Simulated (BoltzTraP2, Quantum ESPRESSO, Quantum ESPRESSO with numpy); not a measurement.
**AlAs: polar coupling, polarons and model mobilities**

Wanted: Fröhlich constants, polaron energies and a first estimate of mobilities in AlAs.

Main program and level: Quantum ESPRESSO 7.5; DFT PBE, scalar-relativistic, plane waves, PseudoDojo norm-conserving pseudopotentials.

This is a report of a sequence of runs, with most program output left out.

## (1) Starting point

The structure is cubic, space group F-43m (No. 216). Conventional cell: a = 5.661 Å, b = 5.661 Å, c = 5.661 Å, α = 90.00°, β = 90.00°, γ = 90.00°. Nearest to Al lie 4 As at 2.45 Å. As has 4 Al at 2.45 Å nearest. Farther neighbours are not listed.

## (2) Ground state

The self-consistent density of the unstrained cell, on which its band runs build.

The input, scf.in:

```
&CONTROL
  calculation = 'scf'
  prefix      = 'x'
  outdir      = './tmp'
  pseudo_dir  = './pseudo'
  tprnfor     = .true.
  tstress     = .true.
/
&SYSTEM
  ibrav       = 0
  nat         = 2
  ntyp        = 2
  ecutwfc     = 84.0
  occupations = 'fixed'
  nbnd        = 11
/
&ELECTRONS
  conv_thr         = 1.0d-12
  mixing_beta      = 0.7
  electron_maxstep = 100
/
ATOMIC_SPECIES
 Al     26.9815  Al.upf
 As     74.9216  As.upf
CELL_PARAMETERS angstrom
     0.000000000    2.830400000    2.830400000
     2.830400000    0.000000000    2.830400000
     2.830400000    2.830400000    0.000000000
ATOMIC_POSITIONS crystal
 Al     0.000000000   0.000000000   0.000000000
 As     0.750000000   0.750000000   0.750000000
K_POINTS automatic
 8 8 8 0 0 0
```

Launch:

```bash
$ OMP_NUM_THREADS=1 mpirun -n 8 pw.x -nk 8 -in scf.in > scf.out
```

Elapsed: 14 s, on 8 MPI ranks of Arm Neoverse N1, shared host; peak memory 0.08 GiB; 96 s of CPU time.

Numbers from this step:

```yaml
free_energy: -2950.2540 eV
energy_per_atom: -1475.1270 eV
volume_per_atom: 22.67 Å³
pressure: 2.565 GPa
gap_on_the_ground_state_mesh: 1.439 eV
```

At this level the gap is 1.44 eV on the k-mesh of the self-consistent run, which can miss the band edges.

## (3) Curvature at the band edges

The curvature is taken from levels at small steps around each extremum, in 13 directions and at two step lengths.

The input, bands.in:

```
&CONTROL
  verbosity = 'high'
  calculation = 'bands'
  prefix      = 'x'
  outdir      = './tmp'
  pseudo_dir  = './pseudo'
/
&SYSTEM
  nbnd = 17
  ibrav       = 0
  nat         = 2
  ntyp        = 2
  ecutwfc     = 84.0
  occupations = 'fixed'
/
&ELECTRONS
  diago_full_acc = .true.
  diago_thr_init = 1.0d-9
  conv_thr         = 1.0d-12
  mixing_beta      = 0.7
  electron_maxstep = 100
/
ATOMIC_SPECIES
 Al     26.9815  Al.upf
 As     74.9216  As.upf
CELL_PARAMETERS angstrom
     0.000000000    2.830400000    2.830400000
     2.830400000    0.000000000    2.830400000
     2.830400000    2.830400000    0.000000000
ATOMIC_POSITIONS crystal
 Al     0.000000000   0.000000000   0.000000000
 As     0.750000000   0.750000000   0.750000000
K_POINTS crystal
 212
   0.000000000 -0.500000000 -0.500000000 1
   0.000000000 -0.481981114 -0.481981114 1
   0.018018886 -0.500000000 -0.481981114 1
   0.018018886 -0.481981114 -0.500000000 1
   0.012741277 -0.487258723 -0.474517447 1
  -0.012741277 -0.487258723 -0.500000000 1
   0.012741277 -0.474517447 -0.487258723 1
  -0.012741277 -0.500000000 -0.487258723 1
      [... 204 more points cut here ...]
```

Launch:

```bash
$ OMP_NUM_THREADS=1 mpirun -n 8 pw.x -nk 8 -in bands.in > bands.out
```

It took 67 s on 8 MPI ranks; peak memory 0.08 GiB.

Numbers from this step:

```
gap                             : 1.439 eV
least direct gap at the extrema : 2.046 eV
```

Principal masses from central differences at 0.008 and 0.03 1/Å; none where several bands meet, where no mass tensor could be fitted or where the gap at the point is too small for a parabola; 0.04 and 0.08 1/Å away from Γ, where the plane-wave count jumps with k. Band extrema:

| band | point | k1 | k2 | k3 | valleys in the zone | degeneracy | E - E_VBM (eV) | direct gap there (eV) | m1 (m_e) | m2 (m_e) | m3 (m_e) | DOS mass of one valley (m_e) | conductivity mass (m_e) | non-parabolicity (1/eV) |
| --- | --- | --- | --- | --- | --- | --- | --- | --- | --- | --- | --- | --- | --- | --- |
| conduction | X | 0 | -0.5 | -0.5 | 3 | 1 | 1.439 | 3.611 | 0.242 | 0.242 | 0.838 | 0.366 | 0.317 | - |
| conduction | Γ | 0 | 0 | 0 | 1 | 1 | 2.046 | 2.046 | 0.114 | 0.114 | 0.114 | 0.114 | 0.114 | 0.63 |
| conduction | L | 0 | 0 | -0.5 | 4 | 1 | 2.144 | 2.968 | 0.146 | 0.146 | 1.6 | 0.324 | 0.209 | - |
| valence | Γ | 0 | 0 | 0 | 1 | 3 | 0 | 2.046 | - | - | - | - | - | - |

The refined gap is 1.439 eV, within a few meV of the value on the ground-state mesh. The valence top is threefold here, which spin–orbit coupling would split.

## (4) Deformation potentials

Levels of different cells share no zero. Differences between bands need none; single edges are taken against the potential at the nuclei and a deep semicore band.

This step: DFT PBE, scalar-relativistic, plane waves, PseudoDojo norm-conserving pseudopotentials (Quantum ESPRESSO with numpy post-processing).

Numbers from this step:

```yaml
bulk_modulus: 78.4 GPa
conduction_volume_potential: 1.561 eV, from the deepest semicore band
valence_volume_potential: -0.176 eV, from the deepest semicore band
c11: 114.6 GPa
c12: 60 GPa
c44: 53.5 GPa
shear_deformation_potential_b: -1.642 eV (Bir-Pikus, valence band at Γ)
shear_deformation_potential_d: -4.986 eV (Bir-Pikus, valence band at Γ)
u_of_the_x_valleys: 4.89 eV, Herring-Vogt Xi_u of that conduction valley
effective_acoustic_potentials: 3.82, 6.91 eV, electrons and holes, as the scattering model takes them: the volume part, with a shear part where a uniaxial potential or b and d were obtained; below cubic symmetry the r.m.s. over the strain directions that were run, each counted once
volume_deformation_potential_of_the_gap: 1.737 eV, dE_gap/dlnV
pressure_coefficient_of_the_gap: -22.1 meV/GPa
```

Central differences at +-0.01; hydro per unit volume strain; trig: xy = yz = xz; mean over a degenerate set; potential at the nuclei: smooth potential under a Gaussian of 0.2 Å, mean over atoms; neither reference gives absolute potentials. Deformation, by row:

| strain | band | point | kx (Å⁻¹) | ky (Å⁻¹) | kz (Å⁻¹) | dE/d(strain), from the electrostatic potential at the nuclei (eV) | the same from the deepest semicore band (eV) | lowest branch less the mean (eV) | highest branch less the mean (eV) |
| --- | --- | --- | --- | --- | --- | --- | --- | --- | --- |
| hydro | conduction | X | -1.11 | 0 | 0 | 2.431 | 1.561 | - | - |
| hydro | conduction | Γ | 0 | 0 | 0 | -7.185 | -8.055 | - | - |
| hydro | valence | Γ | 0 | 0 | 0 | 0.694 | -0.176 | 0 | 0 |
| zz | conduction | X | -1.11 | 0 | 0 | 0.801 | -0.084 | - | - |
| zz | conduction | X | 0 | 0 | -1.11 | 5.691 | 4.806 | - | - |
| zz | conduction | Γ | 0 | 0 | 0 | -7.185 | -8.069 | - | - |
| zz | valence | Γ | 0 | 0 | 0 | 0.695 | -0.189 | -3.283 | 1.642 |
| trig | conduction | X | -1.11 | 0 | 0 | 0.068 | 0.111 | - | - |
| trig | conduction | Γ | 0 | 0 | 0 | -0.393 | -0.35 | - | - |
| trig | valence | Γ | 0 | 0 | 0 | 0.012 | 0.055 | -17.27 | 8.636 |

One per cent more volume, by uniform scaling, moves the gap of 1.44 eV by +17 meV.

## (5) Zone-centre phonons and dielectric response

The response to fields and displacements at Γ gives ε∞, the Born charges and the optical modes.

This step: DFT PBE, scalar-relativistic, plane waves, PseudoDojo norm-conserving pseudopotentials (Quantum ESPRESSO 7.5).

The input, ph.in:

```
phonons
&INPUTPH
  prefix = 'x'
  outdir = './tmp'
  fildyn = 'g.dyn'
  tr2_ph = 1.0d-16
  epsil  = .true.
/
0.000000000 0.000000000 0.000000000
```

scf.in is that of step 2.

Launch:

```bash
$ OMP_NUM_THREADS=1 mpirun -n 8 ph.x -nk 8 -in ph.in > ph.out
```

Elapsed: 4 min, on 8 MPI ranks; peak memory 0.28 GiB; 28 min of CPU time.

This step gave:

- Γ frequencies: 2.46, 2.46, 2.46, 361.1, 361.1, 361.1 cm⁻¹ (negative: imaginary), no sum rule, no LO-TO term
- Γ symmetry: T_2 G_15 P_4 I+R, T_2 G_15 P_4 I+R, T_2 G_15 P_4 I+R, T_2 G_15 P_4 I+R, T_2 G_15 P_4 I+R, T_2 G_15 P_4 I+R

ε∞:

```
9.74 0.00 0.00
0.00 9.74 0.00
0.00 0.00 9.74
```

Born charge (rows field, columns displacement), before the sum rule (e), principal values of the symmetric part by kind of site:

| atom | atoms with these values | low | middle | high | mean |
| --- | --- | --- | --- | --- | --- |
| Al1 | 1 | 2.10 | 2.10 | 2.10 | 2.10 |
| As2 | 1 | -2.17 | -2.17 | -2.17 | -2.17 |

In full for As2:

```
-2.17  0.00  0.00
 0.00 -2.17  0.00
 0.00  0.00 -2.17
```

Normalised displacements of the dynamical-matrix file; no sum rule. Modes at Γ, with each element's share of the kinetic energy:

| mode | frequency (cm⁻¹) | symmetry | Al % | As % |
| --- | --- | --- | --- | --- |
| 1 | 2.5 | T_2 G_15 P_4 I+R | 26 | 74 |
| 2 | 2.5 | T_2 G_15 P_4 I+R | 26 | 74 |
| 3 | 2.5 | T_2 G_15 P_4 I+R | 26 | 74 |
| 4 | 361.1 | T_2 G_15 P_4 I+R | 74 | 26 |
| 5 | 361.1 | T_2 G_15 P_4 I+R | 74 | 26 |
| 6 | 361.1 | T_2 G_15 P_4 I+R | 74 | 26 |

Displacements in mode 5 (361.1 cm⁻¹), the largest set to 1:
```
Al1  0.27 -1.00  0.00
As2 -0.10  0.36  0.00
```

The sum of the Born charges reaches 0.07 e in its largest component instead of zero, a small numerical miss.

## (6) dynmat.x

The dynamical matrix is diagonalised with the sum rule, and the modes' dipoles give the ionic part of the static constant.

The input, dynmat.in:

```
&INPUT
  fildyn = 'g.dyn'
  asr    = 'simple'
  fileig = 'dynmat.eig'
  lperm  = .true.
/
```

Launch:

```bash
$ dynmat.x -in dynmat.in > dynmat.out
```

Run time: 0.55 s. Hardware: 1 thread; peak memory 0.28 GiB.

This step gave:

* frequencies: 0, 0, 0, 361.0, 361.0, 361.0 cm⁻¹

Unit eigenvectors of the mass-weighted matrix after the sum rule; no LO-TO term. Modes at Γ, with each element's share of the kinetic energy:

| mode | frequency (cm⁻¹) | symmetry | Al % | As % |
| --- | --- | --- | --- | --- |
| 1 | 0.0 | T_2 G_15 P_4 I+R | 26 | 74 |
| 2 | 0.0 | T_2 G_15 P_4 I+R | 26 | 74 |
| 3 | 0.0 | T_2 G_15 P_4 I+R | 26 | 74 |
| 4 | 361.0 | T_2 G_15 P_4 I+R | 74 | 26 |
| 5 | 361.0 | T_2 G_15 P_4 I+R | 74 | 26 |
| 6 | 361.0 | T_2 G_15 P_4 I+R | 74 | 26 |

Each mode apart, no LO-TO term. Lines of the infrared spectrum (strongest = 100):

| position (cm⁻¹) | lines merged | label | IR intensity, relative |
| --- | --- | --- | --- |
| 361 | 3 | T_2 G_15 P_4 I+R | 100 |

ε₀ (ions relaxed, fixed cell):

```
11.65  0.00  0.00
 0.00 11.65  0.00
 0.00  0.00 11.65
```

The highest mode in this list at Γ, 361.0 cm⁻¹, is mostly motion of Al (74 % of the kinetic energy). The strongest infrared line lies at 361 cm⁻¹ (T_2 G_15 P_4 I+R).

## (7) Zone-centre modes with the field of longitudinal waves

The input, dynmat.in:

```
&INPUT
  fildyn = 'g.dyn'
  asr    = 'simple'
  fileig = 'dynmat.eig'
  q(1)   = 1.0
  q(2)   = 0.0
  q(3)   = 0.0
/
```

Launch:

```bash
$ dynmat.x -in dynmat.in > dynmat.out
```

Elapsed: 0.55 s, on 1 thread; peak memory 0.28 GiB.

This step gave:

* frequencies: 0, 0, 0, 361.0, 361.0, 394.9 cm⁻¹

## (8) Models fed with these numbers

The masses and dielectric data now enter closed formulas: Feynman's polaron for polar coupling, and, with the potentials and the stiffness, relaxation times for acoustic, polar and impurity scattering.

This step: DFT PBE, scalar-relativistic, plane waves, PseudoDojo norm-conserving pseudopotentials (Quantum ESPRESSO with numpy post-processing).

This step gave:

```yaml
electron_hydrogenic_level: 31.7 meV, effective-mass donor or acceptor, conductivity mass and static constant
electron_bohr_radius: 19.5 Å
hole_hydrogenic_level: 47.1 meV, effective-mass donor or acceptor, conductivity mass and static constant
hole_bohr_radius: 13.1 Å
froehlich_estimate_of_the_gap_shift: -21.5 meV, zero-point, weak-coupling estimate
wannier_exciton_binding: 27.1, 19 meV, with eps_inf and with eps_static
```

Parabolic valleys; elastic rates added, polar scattering with in-scattering (Rode's ladder). Electrons at 300 K, model:

| n = N_ionised (cm^-3) | mobility (cm²/Vs) | \|S\| (uV/K) | conductivity (S/cm) | power factor (uW/cm K²) |
| --- | --- | --- | --- | --- |
| 1.00e15 | 990 | 1004 | 0.159 | 0.16 |
| 1.00e16 | 929 | 809 | 1.49 | 0.974 |
| 1.00e17 | 713 | 624 | 11.4 | 4.45 |
| 1.00e18 | 404 | 455 | 64.7 | 13.4 |
| 1.00e19 | 243 | 275 | 389 | 29.4 |
| 1.00e20 | 165 | 110 | 2640 | 32 |

Parabolic valleys; elastic rates added, polar scattering with in-scattering (Rode's ladder). Holes at 300 K, model:

| n = N_ionised (cm^-3) | mobility (cm²/Vs) | \|S\| (uV/K) | conductivity (S/cm) | power factor (uW/cm K²) |
| --- | --- | --- | --- | --- |
| 1.00e15 | 217 | 1125 | 0.0348 | 0.044 |
| 1.00e16 | 213 | 928 | 0.341 | 0.294 |
| 1.00e17 | 193 | 737 | 3.1 | 1.68 |
| 1.00e18 | 144 | 557 | 23.1 | 7.17 |
| 1.00e19 | 93.3 | 379 | 149 | 21.5 |
| 1.00e20 | 73.5 | 187 | 1180 | 41 |

Isotropic Froehlich model, one effective LO mode; binding, v, w, mass and radius near 0 K, while the mobility takes v and w at 300 K. Polarons, by row:

| carrier | Froehlich alpha | alpha hw (meV) | Feynman binding energy (meV) | v | w | model mass v²/w² (band masses) | radius (Å) | Hellwarth mobility at 300 K (cm²/Vs) |
| --- | --- | --- | --- | --- | --- | --- | --- | --- |
| electron | 0.17 | 8.32 | 8.37 | 2.96 | 2.93 | 1.03 | 91.1 | 720 |
| hole | 0.27 | 13.2 | 13.3 | 2.97 | 2.91 | 1.04 | 45.4 | 300 |

300 K, model. The mobility by carriers; values in cm²/Vs:

| carriers (cm^-3) | electron, mobility | hole, mobility |
| --- | --- | --- |
| 1.0e15 | 990 | 217 |
| 1.0e16 | 929 | 213 |
| 1.0e17 | 713 | 193 |
| 1.0e18 | 404 | 144 |
| 1.0e19 | 243 | 93.3 |
| 1.0e20 | 165 | 73.5 |

Models at n = N_ionised = 1e16 cm^-3; no intervalley or optical deformation scattering. The electron mobility by temperature; values in cm²/Vs:

| temperature (K) | Hellwarth polaron | acoustic | polar optical | impurity | total |
| --- | --- | --- | --- | --- | --- |
| 100 | 14600 | 42000 | 75400 | 15700 | 7470 |
| 150 | 3090 | 22900 | 10500 | 25100 | 4250 |
| 200 | 1480 | 14900 | 3620 | 35400 | 2250 |
| 300 | 720 | 8090 | 1160 | 58000 | 929 |
| 400 | 502 | 5250 | 656 | 83000 | 558 |
| 500 | 400 | 3760 | 471 | 1.1e5 | 408 |
| 700 | 302 | 2270 | 330 | 1.7e5 | 281 |

Models at n = N_ionised = 1e16 cm^-3; no intervalley or optical deformation scattering. Table of hole mobility by temperature; values in cm²/Vs:

| temperature (K) | Hellwarth polaron | acoustic | polar optical | impurity | total |
| --- | --- | --- | --- | --- | --- |
| 100 | 6090 | 2160 | 32000 | 14400 | 1420 |
| 150 | 1280 | 1180 | 4460 | 23400 | 767 |
| 200 | 614 | 765 | 1540 | 33300 | 449 |
| 300 | 300 | 416 | 494 | 55400 | 213 |
| 400 | 209 | 270 | 278 | 79900 | 133 |
| 500 | 167 | 194 | 200 | 1.1e5 | 95.8 |
| 700 | 126 | 117 | 140 | 1.6e5 | 61.3 |

Formulas: α = (e²/4πε₀ħ)(1/ε∞ − 1/ε₀)√(m/2ħω) with the density-of-states mass of one valley; Feynman's variational v and w at temperature (Ōsaka), with Hellwarth's mobility on the conductivity mass; acoustic rate ∝ D² kT g(E)/C; Brooks–Herring impurities; elastic rates added at each energy, and the polar term solved with its in-scattering on Rode's ladder of energies E ± ħω; hydrogenic level 13.6 eV · m/ε₀² on the conductivity mass. The relaxation-time rows were computed again from the same inputs, since a first pass had left out the in-scattering and read low.

The models took:

| Property | Result |
| --- | --- |
| masses from | DFT PBE, scalar-relativistic, plane waves, PseudoDojo norm-conserving pseudopotentials  |
| coupling from | DFT PBE, scalar-relativistic, plane waves, PseudoDojo norm-conserving pseudopotentials  |
| ε∞ | 9.741  |
| ε static | 11.65  |
| LO energy | 48.96 meV, effective (Hellwarth-Biaggio B) |
| longitudinal modulus | 135.6 GPa |
| potential reference | deepest semicore band  |
| electron DOS mass | 0.366 m_e, one valley and band |
| electron conductivity mass | 0.317 m_e |
| electron valleys or bands | 3  |
| electron deformation potential | 3.82 eV (0.5 at least) |
| hole DOS mass | 0.923 m_e, one valley and band |
| hole conductivity mass | 0.47 m_e |
| hole valleys or bands | 3  |
| hole deformation potential | 6.91 eV (0.5 at least) |

## (9) Results

- electron polaron: α = 0.17, binding 8.37 meV, Hellwarth mobility (polar modes) 720 cm²/Vs at 300 K
- hole polaron: α = 0.27, binding 13.3 meV, Hellwarth mobility (polar modes) 300 cm²/Vs at 300 K
- electron mobility, model, 300 K, 1e17 cm⁻³: 713 cm²/Vs
- hole mobility, model, 300 K, 1e17 cm⁻³: 193 cm²/Vs
- electron hydrogenic level: 31.7 meV, effective-mass donor or acceptor, conductivity mass and static constant
- electron bohr radius: 19.5 Å
- hole hydrogenic level: 47.1 meV, effective-mass donor or acceptor, conductivity mass and static constant
- hole bohr radius: 13.1 Å
- Fröhlich estimate of the gap shift: -21.5 meV, zero-point, weak-coupling estimate
- Wannier exciton binding: 27.1, 19 meV, with eps_inf and with eps_static

The relaxation-time mobilities include in-scattering, computed again from the inputs after a first pass without it. Both carriers couple weakly to the polar modes (α under 1), and a band picture holds. The continuum model cannot tell whether a carrier traps itself on a few atoms, as holes do in many halides and oxides. Two models stand side by side: the polaron model dresses the carrier and counts polar modes alone, while the relaxation-time model keeps the bare mass and adds acoustic and impurity scattering, so their mobilities need not agree. Hellwarth's formula also reads low where kT is well under the phonon energy, by about 3kT/2ħω. For electrons at 300 K and 1e16 cm⁻³ the polar optical scattering limits the model's mobility. For holes at 300 K and 1e16 cm⁻³ the acoustic scattering limits the model's mobility. These are closed-form models on parabolic, isotropic bands, good for trends. They leave out intervalley, optical deformation and piezoelectric scattering, so where polar coupling is weak the mobilities can be several times too high, for holes up to ten times. Semilocal functionals usually give gaps that are too small, and light masses that are too light along with them. Spin–orbit coupling is left out, which can shift and split bands of the heavier elements.

[Launcher and loader lines and one remark on files are left out of these logs.]

[Logs are printed without paths, hosts, clocks, repeated set-up lines and the standing remarks that a program may print on its own settings, such as how far it seeks lower states.]

[Hosts, paths, dates, database ids (printed as entryN), source tags and the programs' standing remarks are cut or masked in the printed files.]
